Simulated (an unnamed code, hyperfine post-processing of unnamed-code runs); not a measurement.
# From spin density to shift: 31P in Li2CoP2O7

A spin-polarised calculation (DFT, r2SCAN, plane-wave PAW, default files (PAW set soft_2), collinear spin, scalar-relativistic; the unnamed code) with all Co moments parallel (S = 1.5 each) puts a spin density ρ↑ − ρ↓ of 0.1051 e/Å³, counted along the moments, at one P nucleus (3 Co through links of 125 to 129° (3)). Take g = 2, spin-only moments and Θ = 0 K (a pure Curie law); γ/2π of 31P is 17.2515 MHz/T.

**Task.** Find the contact field, the hyperfine constant and the contact shift at 298 K and 400 K, supposing that the crystal is a paramagnet with these local moments at both.

1. A spin density ρ_s carries a moment density μB ρ_s, and the contact field is B_c = (2μ₀/3) μB ρ_s. For 1 e/Å³ that is 7.769 T, so B_c = 0.8165 T.

2. With H = A S·I summed over the ions, A = γB_c/(2πS) = 17.2515 × 0.8165 / 1.5 = 9.39 MHz.

3. In a field B0 the paramagnet reaches only a fraction of saturation, M/M_sat = g μB (S + 1) B0 / [3 k_B (T − Θ)]. At 298 K this is 3.7568e-03 per tesla, or 3.53 % at 9.4 T.

4. The shift is that fraction of B_c over B0, so B0 drops out: δ = 0.8165 × 3.7568e-03 × 10⁶ = 3070 ppm at 298 K.

5. At 400 K it scales by (298 − Θ)/(400 − Θ) = 0.745, to 2290 ppm.

6. The sign says that the spin at the nucleus is parallel to the Co moments, as where half-filled orbitals delocalise onto the site. Over this level and the 2 others of the session's ladder with the same moment and an open gap (any hybrids aside), the field runs from 0.816 to 0.939 T. Orbital and pseudocontact parts are not included.

The run (unnamed code, SCF and fields at the nuclei, r2SCAN, spin-polarised, Li2CoP2O7, 24 atoms, k-mesh 5×4×3, cutoff 500 eV) took 3.1 min on 4 threads of Arm Neoverse V1, shared host.

[Hosts, paths, dates, database ids (printed as entryN), source tags and the programs' standing remarks are cut or masked in the printed files.]
